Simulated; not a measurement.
# A failed many-body run on FeSi2 (Cmce)

A first try at the G0W0 gap of FeSi2 (Cmce), what the program said, and an input that works.

Method: G0W0 on r2SCAN, plane waves, PAW.

In doubt: one-shot GW on d or f shells is unsure, so the values of those runs are not to be relied on.

### 1. The structure

Symmetry: Cmce, No. 64, orthorhombic system. Conventional cell: a = 9.863 Å, b = 7.791 Å, c = 7.833 Å, α = 90.00°, β = 90.00°, γ = 90.00°. Fe has 8 Si at 2.33 to 2.44 Å nearest. Nearest to Fe lie 8 Si at 2.34 to 2.39 Å. Nearest to Si lie 4 Fe at 2.34 to 2.43 Å and 5 Si at 2.45 to 2.59 Å. Nearest to Si lie 4 Fe at 2.33 to 2.44 Å and 5 Si at 2.50 to 2.59 Å. Farther neighbours are not listed.

The cell and positions come from the Crystallography Open Database and are kept as given unless a step says otherwise. The default PAW set here is soft_2. Its files were made with PBE.

### 2. First try

Contents of input.yaml:

```yaml
crystal:
  lattice:
    - [4.9315, -3.8955, 0.0]
    - [4.9315, 3.8955, 0.0]
    - [0.0, 0.0, 7.833]
  atoms:
    - { symbol: Fe, position: [0.1914, 0.8086, 0.1851] }
    - { symbol: Fe, position: [0.3086, 0.6914, 0.6851] }
    - { symbol: Fe, position: [0.8086, 0.1914, 0.8149] }
    - { symbol: Fe, position: [0.6914, 0.3086, 0.3149] }
    - { symbol: Fe, position: [0.2146, 0.2146, 0.0] }
    - { symbol: Fe, position: [0.2854, 0.2854, 0.5] }
    - { symbol: Fe, position: [0.7854, 0.7854, 0.0] }
    - { symbol: Fe, position: [0.7146, 0.7146, 0.5] }
    - { symbol: Si, position: [0.3277, 0.4177, 0.2261] }
    - { symbol: Si, position: [0.1723, 0.0823, 0.7261] }
    - { symbol: Si, position: [0.4177, 0.3277, 0.7739] }
    - { symbol: Si, position: [0.0823, 0.1723, 0.2739] }
    - { symbol: Si, position: [0.6723, 0.5823, 0.7739] }
    - { symbol: Si, position: [0.8277, 0.9177, 0.2739] }
    - { symbol: Si, position: [0.5823, 0.6723, 0.2261] }
    - { symbol: Si, position: [0.9177, 0.8277, 0.7261] }
    - { symbol: Si, position: [0.8536, 0.4028, 0.0512] }
    - { symbol: Si, position: [0.6464, 0.0972, 0.5512] }
    - { symbol: Si, position: [0.4028, 0.8536, 0.9488] }
    - { symbol: Si, position: [0.0972, 0.6464, 0.4488] }
    - { symbol: Si, position: [0.1464, 0.5972, 0.9488] }
    - { symbol: Si, position: [0.3536, 0.9028, 0.4488] }
    - { symbol: Si, position: [0.5972, 0.1464, 0.0512] }
    - { symbol: Si, position: [0.9028, 0.3536, 0.5512] }
kpoints:
  mp_grid: { grid: [2, 2, 2] }
hamiltonian:
  xc: r2scan
scf:
  occupations: { method: fixed }
gw:
  n_empty_bands: 2
  ecut_chi: 80
  qp_bands: [v4, c4]
  qp_kpoints: band_edges
  screening: { model: contour_deformation }
```

On the command line:

```
dft run input.yaml --threads 24 --pin off --max-ram 82944MiB --backend cuda --events-out ev --progress --plain --runs-dir out --devices 1 --max-vram 78GiB
```

Numbers of over 12 decimals in the logs are rounded to 6 here.

The log of the run:

```text
Error: invalid value for `gw.qp_bands`: [v4, c4] must end among the 98 bands that are solved (gw.n_empty_bands), of which c2 is the highest
```

The job ended after 0.11 s (24 threads of Arm Neoverse V2, shared host; peak memory 0.053 GiB).

Q: What is the fault?

The program refused the input before any cycle.

The program's message: “Error: invalid value for `gw.qp_bands`: [v4, c4] must end among the 98 bands that are solved (gw.n_empty_bands), of which c2 is the highest”

The fault: two empty bands. The screening and the self-energy are sums over empty states, and two bands hold almost none of them; where the cut also splits a degenerate level, the program refuses for that.

### 3. A better input

Now the one-shot GW correction: screening in the RPA, then the self-energy of the levels asked for.

Edit input.yaml of step 2 so:

```diff
@@ -37,4 +37,4 @@
 gw:
-  n_empty_bands: 2
-  ecut_chi: 80
+  n_empty_bands: 147
+  ecut_chi: 36
   qp_bands: [v4, c4]
```

The log of the run:

```text
GPUs: using 1 of 1 available (devices: 1).
[...]
Crystal: 24 atoms, lattice volume = 300.954 Å³
Basis set: ecut = 500 eV, 7647 PW (Γ), exchange–correlation on 192×192×240 points (64 copies of the dense FFT grid, shifted against one another)
Bands: 120, of which v1, the nominal top of the filled ones, is band 96 counted from 1 (95 counted from 0)
Symmetry: 8 space group operations
[...]
k-points: 6 of 8
[...]
SCF iter   1: F=—  HF=-46118.077909 eV  |F-HF|=—  |Δ(HF+E_count)|=         —  Δρ=1.19e-2  dr2=1.96e-1  dr2_τ=7.04e-1  ethr=1.77e-3  ⟨swp⟩=4.5  Hψ=2566  notcnv=0  defer=116
[...]
SCF iter   6: F=—  HF=-46118.832433 eV  |F-HF|=—  |Δ(HF+E_count)|=   9.59e-4  Δρ=6.83e-4  dr2=1.10e-3  dr2_τ=7.87e-5  ethr=9.82e-6  ⟨swp⟩=2.3  Hψ=1059  notcnv=0  defer=132
[...]
ik  band        ε_KS         Σx   Σc(E_QP)       V_xc       Z   E_QP_lin       E_QP  E_QP is
     0    93     12.6306   -29.7042     4.0750   -26.6987  0.6958    13.6791    13.7002  root
     0    94     12.8430   -32.4273     5.2780   -28.1165  0.6875    13.7899    13.8101  root
     0    95     12.8806   -30.7777     4.5038   -27.2954  0.6958    13.8826    13.9021  root
     0    96     13.0286   -24.0787     2.5165   -22.5941  0.7362    14.0485    14.0604  root
     0    97     14.2704   -23.1140    -3.0001   -27.5509  0.7121    15.7583    15.7072  root
     0    98     14.3514   -25.6066    -3.0132   -30.0976  0.6978    15.8881    15.8292  root
     0    99     14.4260   -22.7584    -2.7243   -26.7300  0.7145    15.7104    15.6733  root
     0   100     14.4865   -17.4080    -3.0324   -21.6165  0.7411    15.6961    15.6627  root
[...]
5    97     14.3639   -23.4565    -2.9654   -27.8330  0.7088    15.8253    15.7750  root
     5    98     14.3639   -23.4565    -2.9654   -27.8330  0.7088    15.8253    15.7750  root
     5    99     14.5163   -22.9902    -2.5303   -26.8031  0.7186    15.8373    15.7989  root
     5   100     14.5163   -22.9902    -2.5303   -26.8031  0.7186    15.8373    15.7989  root
[key lines of the parts left out:]
SCF converged after 11 iterations
```

The job ended after 4.1 s (1 × NVIDIA GB200 (shared by 2 runs) with 24 threads; peak memory 1.9 GiB; 13 s of CPU time).

Numbers from this step:

```yaml
bands_summed: 243
rpa_eps_infinity_on_this_mesh_eigenvalues: 21.43, 22.01, 22.14
plane_waves_in_the_screening_matrix: 137
q_points_in_the_mesh: 8
g0w0_gap_on_the_mesh: 1.557 eV
k_of_the_valence_top: 0, 0, -0.5
k_of_the_conduction_bottom: 0, 0, -0.5
starting_gap_on_the_mesh: 0.9668 eV
z_at_the_valence_top: 0.7121
z_at_the_conduction_bottom: 0.7096
least_direct_g0w0_gap_on_the_computed_points: 1.557 eV
```

The gap on the mesh goes from 0.97 eV to 1.56 eV, a correction of +0.59 eV, though a band edge has moved to another state.

### 4. Summary of results

| Quantity | Value |
| --- | --- |
| first try | refused after 0.11 s |
| better run | G0W0 gap on the mesh 1.56 eV (2×2×2 mesh, 147 empty bands, screening to 36 eV) |

What this shows: The second run differs in: empty bands and screening cutoff (eV). Bands and cutoff are finite, so the gap is not at the basis limit. The miss can reach some tenths of an eV and take either sign; the mesh is an error of its own. Mesh or cutoff lie under what a gap needs, so these runs test behaviour and cost; their gaps are not to be quoted. The 2×2×2 mesh is coarse for this cell (its supercell is 13 Å along the shortest edge). The RPA ε∞ on it, from the r2SCAN start, is 21.43, 22.01 and 22.14; such meshes misread the long-range screening, most where the gap is narrow. The runs have no spin polarisation. For a closed low-spin shell that is the natural state; where a d or f shell is open it is a constraint, and the gap is then not the crystal's own. With d states at the gap, one-shot GW leans hard on its start.

[Paths, hosts, dates, memory and timing lines, banners, echoed tables and standing remarks are left out of the program output.]

[Logs are printed without paths, hosts, clocks, repeated set-up lines and the standing remarks that a program may print on its own settings, such as how far it seeks lower states.]

[Runs of the session that timed out or met a known fault of the program may be left out.]

[Cells called generated may have been cut or substituted from an entry of the Crystallography Open Database or the Materials Project.]

[Hosts, paths, dates, database ids (printed as entryN), source tags and the programs' standing remarks are cut or masked in the printed files.]
